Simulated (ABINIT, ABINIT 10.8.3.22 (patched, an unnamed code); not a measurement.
# H4C (I-43m): G0W0 on several meshes in ABINIT

Aim: the GW shift of H4C (I-43m) against the k mesh.

Program: ABINIT 10.8.3.22 (patched build). Level of theory: LDA and many-body steps on it, plane waves. Results are calculated unless marked as measured.

## Step 1: Starting point

Symmetry: I-43m, No. 217, cubic system. Conventional cell: a = 4.958 Å, b = 4.958 Å, c = 4.958 Å, α = 90.00°, β = 90.00°, γ = 90.00°. Nearest to H lie 1 C at 1.09 Å. Nearest to C lie 4 H at 1.09 Å. Farther neighbours are not listed.

The cell and positions are those that the Materials Project relaxed with its own functionals (PBE, PBE+U or r2SCAN), kept fixed.

## Step 2: Empty states on the mesh, 4×4×4 mesh, 113 bands

This step: ABINIT 10.8.3.22 (patched build); DFT, LDA, plane waves, norm-conserving pseudopotentials.

The sums over transitions need many empty states on a uniform mesh; this step solves for them.

run.abi

```
acell 3*1.0 Angstrom
rprim 
  -2.478924680900 2.478924680900 2.478924680900
  2.478924680900 -2.478924680900 2.478924680900
  2.478924680900 2.478924680900 -2.478924680900
ntypat 2
znucl 1 6
natom 5
typat 1 1 1 1 2
xred 
  0.000000000000 0.000000000000 0.746312870000
  0.746312870000 0.000000000000 0.000000000000
  0.000000000000 0.746312870000 0.000000000000
  0.253687130000 0.253687130000 0.253687130000
  0.000000000000 0.000000000000 0.000000000000
pp_dirpath "pseudos"
pseudos "H.upf, C.upf"
ecut 37
ngkpt 4 4 4
nshiftk 1
shiftk 0 0 0
kptopt 1
chksymbreak 0
iscf -2
irdden 1
istwfk *1
nband 113
nbdbuf 10
tolwfr 1e-09
nstep 60
prtvol 0
indata_prefix "in"
outdata_prefix "out"
tmpdata_prefix "tmp"
```

Launch:

```sh
$ abinit run.abi > log
```

Numbers of over 12 decimals in the logs are rounded to 6 here.

The program printed:

```text
.Version 10.8.3.22 of ABINIT. v10.8.2 released Aug 2026.

 Symmetries : space group I-4 3 m (#217); Bravais cI (body-center cubic)
[... echo of the input left out ...]
== DATASET  1 ==================================================================
-   mpi_nproc: 1, omp_nthreads: -1 (-1 if OMP is not activated)

--- !DatasetInfo
iteration_state: {dtset: 1, }
dimensions: {natom: 5, nkpt: 8, mband: 113, nsppol: 1, nspinor: 1, nspden: 1, mpw: 4434, }
cutoff_energies: {ecut:  37.0, pawecutdg:  -1.0, }
[...]
2.80547    2.80547    2.80787    2.82690    2.82690    2.82690    2.86453    2.86453
   2.90022    2.90022    2.90022    2.91193    2.91193    2.91193    2.94369    2.99134
   2.99196
 prteigrs : prtvol=0 or 1, do not print more k-points.

== END DATASET(S) ==============================================================
================================================================================

 -outvars: echo values of variables after computation  --------
            nband         113
             nkpt           8
          spgroup         217
 [... the other variables as echoed above ...]

 Calculation completed.
```

The job ended after 89 s (1 MPI rank of Arm Neoverse V2, shared host; peak memory 0.13 GiB).

Numbers from this step:

| Item | Value |
| --- | --- |
| gap | 7.292 eV |
| k of the valence top | 0, 0, 0 |
| k of the conduction bottom | 0, 0, 0 |
| least direct gap | 7.292 eV |
| k points computed | 8 |
| lowest point of the top converged band, above the valence top | 79.5168 eV |

On this mesh the gap is 7.292 eV.

The density comes from a self-consistent run that is not shown.

## Step 3: Screening, 4×4×4 mesh, 44 bands, screening to 114.3 eV

The RPA dielectric matrix is built and inverted for each q.

This step: RPA screening on LDA, plane waves, norm-conserving pseudopotentials.

Changes to run.abi since step 2:

```diff
@@ -23,10 +23,11 @@
 chksymbreak 0
-iscf -2
-irdden 1
 istwfk *1
-nband 113
-nbdbuf 10
-tolwfr 1e-09
-nstep 60
-prtvol 0
+occopt 1
+irdwfk 1
+optdriver 3
+nband 44
+ecuteps 4.2
+inclvkb 2
+awtr 1
+symchi 1
 indata_prefix "in"
```

Launch:

```sh
$ abinit run.abi > log
```

The program printed:

```text
.Version 10.8.3.22 of ABINIT. v10.8.2 released Aug 2026.

 Symmetries : space group I-4 3 m (#217); Bravais cI (body-center cubic)
[... echo of the input left out ...]
== DATASET  1 ==================================================================
-   mpi_nproc: 1, omp_nthreads: -1 (-1 if OMP is not activated)

--- !DatasetInfo
iteration_state: {dtset: 1, }
dimensions: {natom: 5, nkpt: 8, mband: 44, nsppol: 1, nspinor: 1, nspden: 1, mpw: 4434, }
cutoff_energies: {ecut:  37.0, pawecutdg:  -1.0, }
electrons: {nelect:   8.00000000E+00, charge:   0.00000000E+00, occopt:   1.00000000E+00, tsmear:   1.00000000E-02, }

 SCREENING: Calculation of the susceptibility and dielectric matrices

 Based on a program developped by R.W. Godby, V. Olevano, G. Onida, and L. Reining.
 Incorporated in ABINIT by V. Olevano, G.-M. Rignanese, and M. Torrent.
.Using double precision arithmetic ; gwpc =  8

[... cell and pseudopotentials left out ...]
--------------------------------------------------------------------------------

 ==== K-mesh for the wavefunctions ====
 Number of points in the irreducible wedge :     8
[... list of points left out ...]
 Together with 24 symmetry operations and time-reversal symmetry
 yields    64 points in the full Brillouin Zone.

 ==== Q-mesh for the screening function ====
 Number of points in the irreducible wedge :     8
[... list of points left out ...]
 Together with 24 symmetry operations and time-reversal symmetry
 yields    64 points in the full Brillouin Zone.

 setmesh: FFT mesh size selected  =    25x   25x   25
          total number of points  =        15625

 vcoul_init : cutoff-mode = AUXILIARY_FUNCTION
 q-points for optical limit:   1
     1)      0.000010    0.000020    0.000030

- screening: taking advantage of time-reversal symmetry
- Maximum band index for partially occupied states nbvw = 4
- Remaining bands to be divided among processors   nbcw = 40
- Number of bands treated by each node ~40

 Number of electrons calculated from density =    8.0000; Expected =    8.0000
 average of density, n =  0.019456
 r_s =    2.3065
 omega_plasma =   13.4548 [eV]

 calculating chi0 at frequencies [eV] :
  1    0.000000E+00    0.000000E+00
  2    0.000000E+00    1.345480E+01

--------------------------------------------------------------------------------
  q-point number  1        q = ( 0.000000, 0.000000, 0.000000) [r.l.u.]
--------------------------------------------------------------------------------
[... chi0 elements left out ...]
 For q-point:  0.000010 0.000020 0.000030
  dielectric constant =   1.6079
  dielectric constant without local fields =   1.8143

  Average fulfillment of the sum rule on Im[epsilon] for q-point    1 :     63.48  [%]
[... wings left out ...]
  q-point number  2        q = ( 0.250000, 0.000000, 0.000000) [r.l.u.]
--------------------------------------------------------------------------------
[... chi0 elements left out ...]
  Average fulfillment of the sum rule on Im[epsilon] for q-point    2 :     80.73  [%]

 [... 6 further q-points ...]
```

Elapsed: 10 s, on 1 MPI rank; peak memory 0.18 GiB.

Numbers from this step:

```yaml
eps_infinity_with_local_fields_on_this_mesh_along_the_program_s_q_direction: 1.608
the_same_without_local_fields: 1.814
plasma_frequency: 13.45 eV
plane_waves_in_the_screening_matrix: 177
```

Local fields lower ε∞ by 11 %.

## Step 4: 4×4×4

The self-energy is evaluated for the states that the input lists, and the levels follow from it, in one-shot runs by the linearised quasiparticle equation.

This step: G0W0 on LDA, plane waves, norm-conserving pseudopotentials.

Changes to run.abi since step 3:

```diff
@@ -26,8 +26,15 @@
 irdwfk 1
-optdriver 3
+optdriver 4
 nband 44
+gwcalctyp 0
+ecutsigx 37
+symsigma 1
+nkptgw 1
+kptgw 
+  0.0000000000 0.0000000000 0.0000000000
+bdgw 
+  2 8
 ecuteps 4.2
-inclvkb 2
-awtr 1
-symchi 1
+irdscr 1
+ppmodel 1
 indata_prefix "in"
```

Launch:

```sh
$ abinit run.abi > log
```

The program printed:

```text
.Version 10.8.3.22 of ABINIT. v10.8.2 released Aug 2026.

 Symmetries : space group I-4 3 m (#217); Bravais cI (body-center cubic)
[... echo of the input left out ...]
== DATASET  1 ==================================================================
-   mpi_nproc: 1, omp_nthreads: -1 (-1 if OMP is not activated)

--- !DatasetInfo
iteration_state: {dtset: 1, }
dimensions: {natom: 5, nkpt: 8, mband: 44, nsppol: 1, nspinor: 1, nspden: 1, mpw: 4434, }
cutoff_energies: {ecut:  37.0, pawecutdg:  -1.0, }
electrons: {nelect:   8.00000000E+00, charge:   0.00000000E+00, occopt:   1.00000000E+00, tsmear:   1.00000000E-02, }

 SIGMA: Calculation of the GW corrections

 Based on a program developped by R.W. Godby, V. Olevano, G. Onida, and L. Reining.
 Incorporated in ABINIT by V. Olevano, G.-M. Rignanese, and M. Torrent.
.Using double precision arithmetic ; gwpc =  8

[... cell and pseudopotentials left out ...]
--------------------------------------------------------------------------------

 ==== K-mesh for the wavefunctions ====
 Number of points in the irreducible wedge :     8
[... list of points left out ...]
 Together with 24 symmetry operations and time-reversal symmetry
 yields    64 points in the full Brillouin Zone.

 ==== Q-mesh for screening function ====
 Number of points in the irreducible wedge :     8
[... list of points left out ...]
 Together with 24 symmetry operations and time-reversal symmetry
 yields    64 points in the full Brillouin Zone.

 vcoul_init : cutoff-mode = AUXILIARY_FUNCTION
 q-points for optical limit:   1
     1)      0.000010    0.000020    0.000030
 setmesh: FFT mesh size selected  =    40x   40x   40
          total number of points  =        64000

 Number of electrons calculated from density =    8.0000; Expected =    8.0000
 average of density, n =  0.019456
 r_s =    2.3065
 omega_plasma =   13.4548 [eV]

 === KS Band Gaps ===
  >>>> For spin  1
   Minimum direct gap =   7.2921 [eV], located at k-point      :   0.0000  0.0000  0.0000
   Fundamental gap    =   7.2921 [eV], Top of valence bands at :   0.0000  0.0000  0.0000
                                       Bottom of conduction at :   0.0000  0.0000  0.0000
 SIGMA fundamental parameters:
 PLASMON POLE MODEL  1
 number of plane-waves for SigmaX                 4417
 number of plane-waves for SigmaC and W            177
 number of plane-waves for wavefunctions          4417
 number of bands                                    44
 number of independent spin polarizations            1
 number of spinorial components                      1
 number of k-points in IBZ                           8
 number of q-points in IBZ                           8
 number of symmetry operations                      24
 number of k-points in BZ                           64
 number of q-points in BZ                           64
 number of frequencies for dSigma/dE                 9
 frequency step for dSigma/dE [eV]                0.25
 number of omega for Sigma on real axis              0
 max omega for Sigma on real axis  [eV]           0.00
 zcut for avoiding poles [eV]                     0.10

 EPSILON^-1 parameters (SCR file):
 dimension of the eps^-1 matrix on file            177
 dimension of the eps^-1 matrix used               177
 number of plane-waves for wavefunctions          4417
 number of bands                                    44
 number of q-points in IBZ                           8
 number of frequencies                               2
 number of real frequencies                          1
 number of imag frequencies                          1

 matrix elements of self-energy operator (all in [eV])

 Perturbative Calculation

--- !SelfEnergy_ee
iteration_state: {dtset: 1, }
kpoint     : [   0.000,    0.000,    0.000, ]
spin       : 1
KS_gap     :    7.292
QP_gap     :   11.667
Delta_QP_KS:    4.375
data: !SigmaeeData |
     Band     E0 <VxcDFT>   SigX SigC(E0)      Z dSigC/dE  Sig(E)    E-E0       E
        2  -6.945 -14.081 -19.228   2.043   0.842  -0.187 -16.696  -2.614  -9.559
        3  -6.945 -14.081 -19.228   2.043   0.842  -0.187 -16.696  -2.614  -9.559
        4  -6.945 -14.081 -19.228   2.043   0.842  -0.187 -16.696  -2.614  -9.559
        5   0.347  -6.506  -2.657  -1.889   0.898  -0.114  -4.746   1.761   2.108
        6   5.306  -8.475  -3.483  -2.110   0.888  -0.126  -5.916   2.559   7.865
        7   5.306  -8.475  -3.483  -2.110   0.888  -0.126  -5.916   2.559   7.865
        8   5.306  -8.475  -3.483  -2.110   0.888  -0.126  -5.916   2.559   7.865

== END DATASET(S) ==============================================================
================================================================================

 -outvars: echo values of variables after computation  --------
           etotal      0.0000000000E+00
            nband          44
             nkpt           8
          spgroup         217
 [... the other variables as echoed above ...]

 Calculation completed.
```

Run time: 5 s. Hardware: 1 MPI rank; peak memory 0.19 GiB.

Numbers from this step:

```
G0W0 gap on the points computed              : 11.67 eV
starting gap on the mesh                     : 7.292 eV
k of the valence top                         : 0, 0, 0
k of the conduction bottom                   : 0, 0, 0
Z at the valence top                         : 0.842
Z at the conduction bottom                   : 0.898
least direct G0W0 gap on the computed points : 11.67 eV
```

The gap on the mesh goes from 7.29 eV to 11.67 eV, a correction of +4.37 eV.

## Step 5: Empty states on the mesh, 2×2×2 mesh, 48 bands

This step: DFT, LDA, plane waves, norm-conserving pseudopotentials.

Changes to run.abi since step 4:

```diff
@@ -18,3 +18,3 @@
 ecut 37
-ngkpt 4 4 4
+ngkpt 2 2 2
 nshiftk 1
@@ -23,18 +23,10 @@
 chksymbreak 0
+iscf -2
+irdden 1
 istwfk *1
-occopt 1
-irdwfk 1
-optdriver 4
-nband 44
-gwcalctyp 0
-ecutsigx 37
-symsigma 1
-nkptgw 1
-kptgw 
-  0.0000000000 0.0000000000 0.0000000000
-bdgw 
-  2 8
-ecuteps 4.2
-irdscr 1
-ppmodel 1
+nband 48
+nbdbuf 4
+tolwfr 1e-09
+nstep 60
+prtvol 0
 indata_prefix "in"
```

Launch:

```sh
$ abinit run.abi > log
```

The program printed:

```text
.Version 10.8.3.22 of ABINIT. v10.8.2 released Aug 2026.

 Symmetries : space group I-4 3 m (#217); Bravais cI (body-center cubic)
[... echo of the input left out ...]
== DATASET  1 ==================================================================
-   mpi_nproc: 1, omp_nthreads: -1 (-1 if OMP is not activated)

--- !DatasetInfo
iteration_state: {dtset: 1, }
dimensions: {natom: 5, nkpt: 3, mband: 48, nsppol: 1, nspinor: 1, nspden: 1, mpw: 4434, }
cutoff_energies: {ecut:  37.0, pawecutdg:  -1.0, }
[...]
1.16338    1.17351    1.17351    1.22093    1.22093    1.22093    1.22685    1.22685
   1.22819    1.22819    1.22819    1.44285    1.44285    1.44285    1.56029    1.56030
 prteigrs : prtvol=0 or 1, do not print more k-points.

== END DATASET(S) ==============================================================
================================================================================

 -outvars: echo values of variables after computation  --------
            nband          48
             nkpt           3
          spgroup         217
 [... the other variables as echoed above ...]

 Calculation completed.
```

The job ended after 10 s (1 MPI rank; peak memory 0.07 GiB).

This step gave:

- gap: 7.292 eV
- k of the valence top: 0, 0, 0
- k of the conduction bottom: 0, 0, 0
- least direct gap: 7.292 eV
- k points computed: 3
- lowest point of the top converged band, above the valence top: 45.69 eV

On this mesh the gap is 7.292 eV.

(Continued in part 2 of 2.)

[Paths, hosts, dates, memory and timing lines, banners, echoed tables and standing remarks are left out of the program output.]

[Logs are printed without paths, hosts, clocks, repeated set-up lines and the standing remarks that a program may print on its own settings, such as how far it seeks lower states.]

[Runs of the session that timed out or met a known fault of the program may be left out.]

[Hosts, paths, dates, database ids (printed as entryN), source tags and the programs' standing remarks are cut or masked in the printed files.]

[G0W0 gaps are taken among the corrected bands and points alone; a level outside them can change the order at an edge.]

[Where the unnamed code stands beside ABINIT at settings called matched, ABINIT's density can come from a denser mesh and the files from another edition; pairs whose starting gaps differed by over 0.03 eV were left out, so agreement reads better than it is.]
